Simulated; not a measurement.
# NaHF2: complex band structure

How good a tunnel barrier is NaHF2, and along which direction does it leak most?

Method: PBE DFT, plane waves, PAW files, in the first sound run; inputs show where later runs differ.

Most raw output is cut from this account.

**1. The starting structure**

Symmetry: C2, No. 5, monoclinic system. The conventional cell has a = 5.068 Å, b = 5.723 Å, c = 3.244 Å, α = 90.00°, β = 99.16°, γ = 90.00°. Nearest to Na lie 6 F at 2.30 to 2.47 Å. H has 2 F at 1.15 Å nearest. Nearest to F lie 1 H at 1.15 Å and 3 Na at 2.30 to 2.47 Å. Farther neighbours and most contacts between anions are not listed.

**2. Band edges**

The energy window and the wavevectors of the next steps follow from the band edges, so these are searched first, off the mesh as well.

input.yaml reads:

```yaml
crystal:
  lattice:
    - [2.53409, -2.861674, 0.0]
    - [2.53409, 2.861674, 0.0]
    - [-0.516493, 0.0, 3.202842]
  atoms:
    - { symbol: Na, position: [0.262752, 0.737248, 0.5] }
    - { symbol: H, position: [0.901683, 0.098317, 0.0] }
    - { symbol: F, position: [0.123141, 0.283474, 0.89062] }
    - { symbol: F, position: [0.716526, 0.876859, 0.10938] }
kpoints:
  mp_grid: { grid: [6, 6, 7] }
  band_path: { path: [VBM, CBM], npoints: 30 }
scf:
  occupations: { method: fixed }
hamiltonian:
  xc: pbe
output:
  eigenvalues: true
```

Started as:

```
> dft run input.yaml --threads 2 --pin off --max-ram 4096MiB --backend cpu --events-out ev --progress --plain --runs-dir out
```

The job ended after 6.2 s (2 threads of Intel Xeon 6975P-C (Granite Rapids), shared host; peak memory 0.38 GiB).

Numbers from this step:

```
free energy         : -3122.1909 eV
Fermi energy        : -1.081 eV
gap on the k-mesh   : 6.480 eV
gap on path         : 6.480 eV, by band count; negative where bands overlap
direct gap on path  : 6.947 eV
edge places on path : 0, 1.256 1/A along the path
```

The electronic bands at the labelled points (eV, zero at the Fermi level (highest filled level under fixed occupations); v1 is the highest filled band, c1 the lowest empty one):

| point | v4 | v3 | v2 | v1 | c1 |
| --- | --- | --- | --- | --- | --- |
| VBM | -0.65 | -0.61 | -0.48 | 0.00 | 10.92 |
| halfway | -1.17 | -0.60 | -0.52 | -0.21 | 8.52 |
| CBM | -0.70 | -0.65 | -0.50 | -0.47 | 6.48 |

The searched edges give 6.48 eV, as on the mesh.

**3. Complex bands, plane (100), k-mesh 7×9×9**

This step: PBE DFT, plane waves, PAW files; complex bands by layer matching along the plane's normal.

The same crystal is laid in a cell whose first two vectors span the (100) plane (indices of the standard conventional cell, whose axes can be ordered otherwise than in the bulk input). At fixed energy and wavevector in the plane the solver finds all kz, real and complex. A few wavevectors are listed, (0, 0) and (0.5, 0) in units of the plane's reciprocal vectors; the slowest state needn't be among them.

input.yaml reads:

```yaml
crystal:
  lattice:
    - [3.2442197669, 0.0, 0.0]
    - [0.0, 5.723348, 0.0]
    - [0.4034374489, 2.861674, 2.5017694444]
  atoms:
    - { symbol: Na, position: [0.5, 0.737248, 0.0] }
    - { symbol: H, position: [0.0, 0.098317, 0.0] }
    - { symbol: F, position: [0.10938, 0.876859, 0.406615] }
    - { symbol: F, position: [0.89062, 0.283474, 0.593385] }
kpoints:
  mp_grid: { grid: [7, 9, 9] }
scf:
  occupations: { method: fixed }
hamiltonian:
  xc: pbe
output:
  eigenvalues: true
  transmission:
    leads: [[0, 0]]
    kpoints: [[0.0, 0.0], [0.5, 0.0]]
    e_range: [-1.0, 7.48]
    de: 0.17
```

Wall time 17 s (2 threads); peak memory 0.47 GiB.

Numbers from this step:

```yaml
fermi_energy: -1.093 eV
gap_on_the_k_mesh: 6.493 eV
level_to_which_the_leads_are_filled: 3.246 eV from the Fermi level
decay_constant_at_the_filling_level_zone_centre: 0.5351 Å⁻¹
decay_constant_at_the_filling_level_slowest_listed_point: 0.5351 Å⁻¹
```

K parallel (0, 0); values up to 1.5 1/Å, a degenerate pair printed once or twice; energies at which all values exceed this have no row. Table of Im kz of the slowest decaying states by energy, zero at the highest filled level on the SCF mesh:

| energy (eV) | decay 1 (Å⁻¹) | decay 2 (Å⁻¹) | decay 3 (Å⁻¹) | decay 4 (Å⁻¹) |
| --- | --- | --- | --- | --- |
| -1.000 | 0.986 | 1.08 | 1.08 | 1.45 |
| -0.490 | 0.171 | 0.461 | 0.472 | 0.901 |
| 0.020 | 0.113 | 0.341 | 0.415 | 0.839 |
| 0.530 | 0.430 | 0.508 | 0.785 | 0.884 |
| 1.040 | 0.483 | 0.570 | 0.931 | 1.00 |
| 1.550 | 0.515 | 0.615 | 0.970 | 1.13 |
| 2.060 | 0.534 | 0.648 | 1.00 | 1.22 |
| 2.570 | 0.541 | 0.672 | 1.03 | 1.27 |
| 3.080 | 0.538 | 0.689 | 1.05 | 1.27 |
| 3.420 | 0.531 | 0.697 | 1.06 | 1.27 |
| 3.930 | 0.511 | 0.705 | 1.07 | 1.26 |
| 4.440 | 0.480 | 0.708 | 1.09 | 1.25 |
| 4.950 | 0.434 | 0.706 | 1.09 | 1.24 |
| 5.460 | 0.370 | 0.699 | 1.10 | 1.23 |
| 5.970 | 0.273 | 0.688 | 1.10 | 1.22 |
| 6.480 | 0.0424 | 0.673 | 1.11 | 1.20 |
| 6.990 | 0.653 | 1.11 | 1.19 | 1.30 |

K parallel (0.5, 0); values up to 1.5 1/Å, a degenerate pair printed once or twice; energies at which all values exceed this have no row. Im kz of the slowest decaying states against energy, zero at the highest filled level on the SCF mesh:

| energy (eV) | decay 1 (Å⁻¹) | decay 2 (Å⁻¹) | decay 3 (Å⁻¹) | decay 4 (Å⁻¹) |
| --- | --- | --- | --- | --- |
| -1.00 | 0.0791 | 0.288 | 1.24 | - |
| -0.66 | 0.0326 | 0.0557 | 0.201 | 0.216 |
| -0.15 | 0.395 | 0.408 | 0.970 | 1.47 |
| 0.02 | 0.472 | 0.474 | 0.523 | 0.963 |
| 0.19 | 0.521 | 0.530 | 0.798 | 0.969 |
| 0.70 | 0.626 | 0.648 | 1.01 | 1.26 |
| 1.04 | 0.676 | 0.702 | 1.04 | 1.31 |
| 1.55 | 0.734 | 0.763 | 1.08 | 1.35 |
| 1.89 | 0.765 | 0.795 | 1.10 | 1.37 |
| 2.40 | 0.803 | 0.834 | 1.12 | 1.39 |
| 2.74 | 0.825 | 0.855 | 1.14 | 1.39 |
| 3.08 | 0.843 | 0.873 | 1.15 | 1.40 |
| 3.59 | 0.867 | 0.895 | 1.16 | 1.39 |
| 3.93 | 0.856 | 0.880 | 0.958 | 1.17 |
| 4.44 | 0.833 | 0.898 | 1.01 | 1.18 |
| 4.78 | 0.821 | 0.908 | 1.04 | 1.19 |
| 5.29 | 0.801 | 0.922 | 1.08 | 1.19 |
| 5.63 | 0.787 | 0.931 | 1.11 | 1.19 |
| 6.14 | 0.763 | 0.944 | 1.15 | 1.19 |
| 6.48 | 0.744 | 0.953 | 1.18 | 1.19 |
| 6.99 | 0.712 | 0.967 | 1.20 | 1.21 |
| 7.33 | 0.688 | 0.978 | 1.20 | 1.23 |

At the listed wavevectors the last open channel is at -0.15 eV and the next at +6.65 eV on the grid. At +3.25 eV, the grid energy nearest the filling level (the middle of the gap on the SCF mesh), the slowest state at the listed wavevectors decays with κ = 0.535 Å⁻¹, its amplitude falling by e over 1.9 Å. Through 1 nm of this crystal that state's transmission falls by exp(−2 × 0.535 Å⁻¹ × 10 Å) = 2.2e-5.

**4. Decay over the two-dimensional zone, plane (100), k-mesh 7×9×9**

The listed points could miss the slowest state, so one energy near mid-gap is solved on a mesh of 16×12.

input.yaml, as its differences from that of step 3:

```diff
@@ -18,6 +18,2 @@
   eigenvalues: true
-  transmission:
-    leads: [[0, 0]]
-    kpoints: [[0.0, 0.0], [0.5, 0.0]]
-    e_range: [-1.0, 7.48]
-    de: 0.17
+  transmission: { leads: [[0, 0]], kmesh: [16, 12], e_range: [3.24, 3.25], de: 0.05 }
```

The job ended after 48 s (2 threads; peak memory 0.46 GiB).

Numbers from this step:

* least decay constant on the mesh: 0.5353 Å⁻¹

Slowest decay constant (1/Å; 0 where a channel is open) over k1 and k2. At 3.2400 eV from the Fermi level.

Ten even steps from '0' (0.535) to '9' (0.873):
```
9997543222345799
9996532111235699
9986432111234689
9975421000124579
9975321000123579
9975321000123579
9975321000123579
9975421000124579
9986432111234689
9996532111235699
9997543222345799
9998643323346899
```
Columns: k1 (b1) from -0.5 to 0.438; rows upwards: k2 (b2) from -0.5 to 0.417.

The least value on the mesh is 0.535 Å⁻¹ at +3.24 eV. At that energy the listed points give about 0.535 Å⁻¹ by interpolation, so the mesh holds no clearly slower state.

**5. Complex bands, plane (010), k-mesh 7×8×8**

The same for the (010) plane, at (0, 0) and (0.5, 0), to see how the decay depends on direction.

input.yaml reads:

```yaml
crystal:
  lattice:
    - [3.2442197669, 0.0, 0.0]
    - [-0.8068748978, 5.0035388888, 0.0]
    - [-0.4034374489, 2.5017694444, 2.861674]
  atoms:
    - { symbol: Na, position: [0.5, 0.262752, 0.474496] }
    - { symbol: H, position: [0.0, 0.901683, 0.196634] }
    - { symbol: F, position: [0.10938, 0.716526, 0.160333] }
    - { symbol: F, position: [0.89062, 0.123141, 0.160333] }
kpoints:
  mp_grid: { grid: [7, 8, 8] }
scf:
  occupations: { method: fixed }
hamiltonian:
  xc: pbe
output:
  eigenvalues: true
  transmission:
    leads: [[0, 0]]
    kpoints: [[0.0, 0.0], [0.5, 0.0]]
    e_range: [-1.0, 7.48]
    de: 0.14
```

It took 15 s on 2 threads; peak memory 0.44 GiB.

Numbers from this step:

```yaml
free_energy: -3122.1908 eV
fermi_energy: -1.081 eV
gap_on_the_k_mesh: 6.480 eV
level_to_which_the_leads_are_filled: 3.240 eV from the Fermi level
decay_constant_at_the_filling_level_zone_centre: 0.5702 Å⁻¹
decay_constant_at_the_filling_level_slowest_listed_point: 0.5702 Å⁻¹
```

K parallel (0, 0); values up to 1.5 1/Å, a degenerate pair printed once or twice; energies at which all values exceed this have no row. Im kz of the slowest decaying states against energy, zero at the highest filled level on the SCF mesh:

| energy (eV) | decay 1 (Å⁻¹) | decay 2 (Å⁻¹) | decay 3 (Å⁻¹) | decay 4 (Å⁻¹) |
| --- | --- | --- | --- | --- |
| -1.000 | 0.134 | 0.863 | 0.889 | 1.30 |
| -0.440 | 0.208 | 0.412 | 0.623 | 0.750 |
| -0.020 | 0.382 | 0.968 | 1.13 | 1.29 |
| 0.540 | 0.481 | 0.504 | 1.17 | 1.22 |
| 0.960 | 0.525 | 0.624 | 1.25 | 1.26 |
| 1.520 | 0.561 | 0.726 | 1.27 | 1.34 |
| 1.940 | 0.575 | 0.779 | 1.28 | 1.39 |
| 2.500 | 0.581 | 0.831 | 1.29 | 1.42 |
| 3.060 | 0.574 | 0.867 | 1.29 | 1.43 |
| 3.480 | 0.560 | 0.888 | 1.29 | 1.44 |
| 4.040 | 0.531 | 0.906 | 1.29 | 1.45 |
| 4.460 | 0.500 | 0.915 | 1.28 | 1.45 |
| 5.020 | 0.443 | 0.921 | 1.27 | 1.47 |
| 5.440 | 0.385 | 0.920 | 1.26 | 1.49 |
| 6.000 | 0.271 | 0.915 | 1.25 | - |
| 6.560 | 0.903 | 1.24 | 1.49 | - |
| 6.980 | 0.890 | 1.22 | 1.47 | - |

K parallel (0.5, 0); values up to 1.5 1/Å, a degenerate pair printed once or twice; energies at which all values exceed this have no row. Table of Im kz of the slowest decaying states by energy, zero at the highest filled level on the SCF mesh:

| energy (eV) | decay 1 (Å⁻¹) | decay 2 (Å⁻¹) | decay 3 (Å⁻¹) | decay 4 (Å⁻¹) |
| --- | --- | --- | --- | --- |
| -1.00 | 0.244 | 0.620 | 0.698 | 1.28 |
| -0.72 | 0.260 | 0.713 | 1.04 | 1.19 |
| -0.30 | 0.427 | 0.712 | 1.18 | 1.30 |
| -0.02 | 0.256 | 0.511 | 0.692 | 0.752 |
| 0.40 | 0.602 | 0.613 | 0.753 | 0.879 |
| 0.68 | 0.649 | 0.751 | 0.954 | 1.31 |
| 0.96 | 0.687 | 0.804 | 1.01 | 1.31 |
| 1.38 | 0.733 | 0.868 | 1.07 | 1.31 |
| 1.66 | 0.757 | 0.903 | 1.11 | 1.31 |
| 2.08 | 0.785 | 0.949 | 1.15 | 1.31 |
| 2.36 | 0.800 | 0.978 | 1.17 | 1.31 |
| 2.64 | 0.812 | 1.01 | 1.19 | 1.31 |
| 3.06 | 0.825 | 1.05 | 1.21 | 1.30 |
| 3.34 | 0.831 | 1.08 | 1.22 | 1.30 |
| 3.76 | 0.837 | 1.14 | 1.22 | 1.24 |
| 4.04 | 0.838 | 1.14 | 1.15 | 1.24 |
| 4.32 | 0.837 | 1.11 | 1.15 | 1.24 |
| 4.74 | 0.832 | 1.07 | 1.14 | 1.24 |
| 5.02 | 0.827 | 1.06 | 1.14 | 1.23 |
| 5.44 | 0.816 | 1.04 | 1.13 | 1.22 |
| 5.72 | 0.806 | 1.03 | 1.12 | 1.21 |
| 6.00 | 0.795 | 1.02 | 1.12 | 1.20 |
| 6.42 | 0.775 | 0.998 | 1.10 | 1.19 |
| 6.70 | 0.759 | 0.986 | 1.09 | 1.18 |
| 7.12 | 0.731 | 0.967 | 1.08 | 1.16 |
| 7.40 | 0.710 | 0.954 | 1.07 | 1.14 |

At the listed wavevectors the last open channel is at -0.02 eV and the next at +6.56 eV on the grid. At +3.20 eV, the grid energy nearest the filling level (the middle of the gap on the SCF mesh), the slowest state at the listed wavevectors decays with κ = 0.570 Å⁻¹, its amplitude falling by e over 1.8 Å; the first such run, plane (100), gave 0.535 Å⁻¹.

**6. Decay over the two-dimensional zone, plane (010), k-mesh 7×8×8**

input.yaml, as its differences from that of step 5:

```diff
@@ -18,6 +18,2 @@
   eigenvalues: true
-  transmission:
-    leads: [[0, 0]]
-    kpoints: [[0.0, 0.0], [0.5, 0.0]]
-    e_range: [-1.0, 7.48]
-    de: 0.14
+  transmission: { leads: [[0, 0]], kmesh: [16, 12], e_range: [3.24, 3.25], de: 0.05 }
```

The job ended after 36 s (2 threads; peak memory 0.43 GiB; 53 s of CPU time).

Numbers from this step:

| Property | Result |
| --- | --- |
| least decay constant on the mesh | 0.569 Å⁻¹ |

Slowest decay constant (1/Å; 0 where a channel is open) over k1 and k2. At 3.2400 eV from the Fermi level.

Ten even steps from '_' (0.57) to '@' (1.01):
```
%%##**++==----------====++**##%%
##**++==----::::::::--==++**####
****++==--::........::--==++****
**++++==--::..______..::--==++**
**++==--::..________..::--==++++
++++==--::..__________..::--==++
**++++==--::..________..::--==++
****++==--::..______..::--==++++
******++==--::........::--==++**
######**++==--::::::::----==++**
%%%%##**++====----------==++**##
@@%%**++====----==----====++**%%
```
Columns: k1 (b1) from -0.5 to 0.438; rows upwards: k2 (b2) from -0.5 to 0.417.

The least value on the mesh is 0.569 Å⁻¹ at +3.24 eV. At that energy the listed points give about 0.569 Å⁻¹ by interpolation, so the mesh holds no clearly slower state.

**7. Band edges at another level**

Against step 2, at the same geometry, the functional changes.

Total energies of two functionals don't compare.

This step: PBEsol DFT, plane waves, PAW files.

The edges again with PBEsol, at the same atoms.

input.yaml reads:

```yaml
crystal:
  lattice:
    - [2.53409, -2.861674, 0.0]
    - [2.53409, 2.861674, 0.0]
    - [-0.516493, 0.0, 3.202842]
  atoms:
    - { symbol: Na, position: [0.262752, 0.737248, 0.5] }
    - { symbol: H, position: [0.901683, 0.098317, 0.0] }
    - { symbol: F, position: [0.123141, 0.283474, 0.89062] }
    - { symbol: F, position: [0.716526, 0.876859, 0.10938] }
kpoints:
  mp_grid: { grid: [6, 6, 7] }
  band_path: { path: [VBM, CBM], npoints: 30 }
scf:
  occupations: { method: fixed }
hamiltonian:
  xc: pbesol
output:
  eigenvalues: true
```

Elapsed: 8 s, on 2 threads; peak memory 0.37 GiB; 12 s of CPU time.

This step gave:

* free energy: -3095.6358 eV
* Fermi energy: -1.131 eV
* gap on the k-mesh: 6.413 eV
* gap on path: 6.413 eV, by band count; negative where bands overlap
* direct gap on path: 6.890 eV

The electronic bands at the labelled points (eV, zero at the Fermi level (highest filled level under fixed occupations); v1 is the highest filled band, c1 the lowest empty one):

| point | v4 | v3 | v2 | v1 | c1 |
| --- | --- | --- | --- | --- | --- |
| VBM | -0.65 | -0.62 | -0.49 | 0.00 | 10.86 |
| halfway | -1.19 | -0.61 | -0.53 | -0.22 | 8.45 |
| CBM | -0.71 | -0.66 | -0.51 | -0.48 | 6.41 |

The searched edges give 6.41 eV, as on the mesh.

**8. Complex bands at another level**

This step: PBEsol DFT, plane waves, PAW files; complex bands by layer matching along the plane's normal.

The complex bands at that level, over its own gap, at (0, 0) and (0.5, 0).

input.yaml reads:

```yaml
crystal:
  lattice:
    - [3.2442197669, 0.0, 0.0]
    - [0.0, 5.723348, 0.0]
    - [0.4034374489, 2.861674, 2.5017694444]
  atoms:
    - { symbol: Na, position: [0.5, 0.737248, 0.0] }
    - { symbol: H, position: [0.0, 0.098317, 0.0] }
    - { symbol: F, position: [0.10938, 0.876859, 0.406615] }
    - { symbol: F, position: [0.89062, 0.283474, 0.593385] }
kpoints:
  mp_grid: { grid: [7, 9, 9] }
scf:
  occupations: { method: fixed }
hamiltonian:
  xc: pbesol
output:
  eigenvalues: true
  transmission:
    leads: [[0, 0]]
    kpoints: [[0.0, 0.0], [0.5, 0.0]]
    e_range: [-1.0, 7.41]
    de: 0.17
```

Wall time 19 s (2 threads); peak memory 0.46 GiB; 33 s of CPU time.

Numbers from this step:

```yaml
fermi_energy: -1.143 eV
gap_on_the_k_mesh: 6.426 eV
level_to_which_the_leads_are_filled: 3.213 eV from the Fermi level
decay_constant_at_the_filling_level_zone_centre: 0.5313 Å⁻¹
decay_constant_at_the_filling_level_slowest_listed_point: 0.5313 Å⁻¹
```

K parallel (0, 0); values up to 1.5 1/Å, a degenerate pair printed once or twice; energies at which all values exceed this have no row. The Im kz of the slowest decaying states by energy, zero at the highest filled level on the SCF mesh:

| energy (eV) | decay 1 (Å⁻¹) | decay 2 (Å⁻¹) | decay 3 (Å⁻¹) | decay 4 (Å⁻¹) |
| --- | --- | --- | --- | --- |
| -1.000 | 0.977 | 1.07 | 1.08 | 1.44 |
| -0.490 | 0.0370 | 0.127 | 0.379 | 0.523 |
| 0.020 | 0.112 | 0.342 | 0.417 | 0.837 |
| 0.530 | 0.430 | 0.509 | 0.781 | 0.880 |
| 1.040 | 0.482 | 0.571 | 0.926 | 0.997 |
| 1.550 | 0.514 | 0.615 | 0.965 | 1.13 |
| 2.060 | 0.532 | 0.648 | 0.997 | 1.22 |
| 2.570 | 0.538 | 0.671 | 1.02 | 1.26 |
| 3.080 | 0.535 | 0.688 | 1.04 | 1.26 |
| 3.420 | 0.527 | 0.696 | 1.05 | 1.26 |
| 3.930 | 0.506 | 0.704 | 1.07 | 1.26 |
| 4.440 | 0.473 | 0.706 | 1.08 | 1.25 |
| 4.950 | 0.426 | 0.704 | 1.09 | 1.24 |
| 5.460 | 0.359 | 0.698 | 1.09 | 1.22 |
| 5.970 | 0.256 | 0.686 | 1.10 | 1.21 |
| 6.480 | 0.671 | 1.10 | 1.20 | 1.31 |
| 6.990 | 0.650 | 1.10 | 1.18 | 1.29 |

K parallel (0.5, 0); values up to 1.5 1/Å, a degenerate pair printed once or twice; energies at which all values exceed this have no row. Im kz of the slowest decaying states against energy, zero at the highest filled level on the SCF mesh:

| energy (eV) | decay 1 (Å⁻¹) | decay 2 (Å⁻¹) | decay 3 (Å⁻¹) | decay 4 (Å⁻¹) |
| --- | --- | --- | --- | --- |
| -1.00 | 0.282 | 1.24 | - | - |
| -0.66 | 0.0507 | 0.0667 | 0.199 | 0.214 |
| -0.32 | 0.279 | 0.321 | 0.994 | 1.49 |
| 0.02 | 0.473 | 0.475 | 0.522 | 0.961 |
| 0.36 | 0.561 | 0.576 | 0.978 | 0.984 |
| 0.70 | 0.625 | 0.647 | 1.01 | 1.25 |
| 1.04 | 0.674 | 0.700 | 1.03 | 1.30 |
| 1.38 | 0.715 | 0.743 | 1.06 | 1.34 |
| 1.72 | 0.748 | 0.778 | 1.08 | 1.36 |
| 2.06 | 0.777 | 0.807 | 1.10 | 1.37 |
| 2.40 | 0.801 | 0.831 | 1.12 | 1.38 |
| 2.74 | 0.822 | 0.852 | 1.13 | 1.39 |
| 3.08 | 0.841 | 0.870 | 1.14 | 1.39 |
| 3.25 | 0.849 | 0.878 | 1.15 | 1.39 |
| 3.59 | 0.864 | 0.892 | 1.16 | 1.39 |
| 3.93 | 0.859 | 0.877 | 0.950 | 1.16 |
| 4.27 | 0.840 | 0.889 | 0.990 | 1.17 |
| 4.61 | 0.826 | 0.900 | 1.02 | 1.17 |
| 4.95 | 0.812 | 0.910 | 1.05 | 1.18 |
| 5.29 | 0.799 | 0.919 | 1.08 | 1.18 |
| 5.63 | 0.784 | 0.928 | 1.11 | 1.18 |
| 5.97 | 0.767 | 0.937 | 1.13 | 1.18 |
| 6.31 | 0.749 | 0.945 | 1.16 | 1.18 |
| 6.65 | 0.729 | 0.954 | 1.19 | 1.30 |
| 6.99 | 0.707 | 0.964 | 1.19 | 1.21 |
| 7.33 | 0.682 | 0.975 | 1.18 | 1.22 |

At the listed wavevectors the last open channel is at -0.15 eV and the next at +6.48 eV on the grid. At +3.25 eV, the grid energy nearest the filling level (the middle of the gap on the SCF mesh), the slowest state at the listed wavevectors decays with κ = 0.531 Å⁻¹, its amplitude falling by e over 1.9 Å; the first such run, plane (100), gave 0.535 Å⁻¹.

[end of part 1 of 2]

[Logs are printed without paths, hosts, clocks, repeated set-up lines and the standing remarks that a program may print on its own settings, such as how far it seeks lower states.]

[Hosts, paths, dates, database ids (printed as entryN), source tags and the programs' standing remarks are cut or masked in the printed files.]
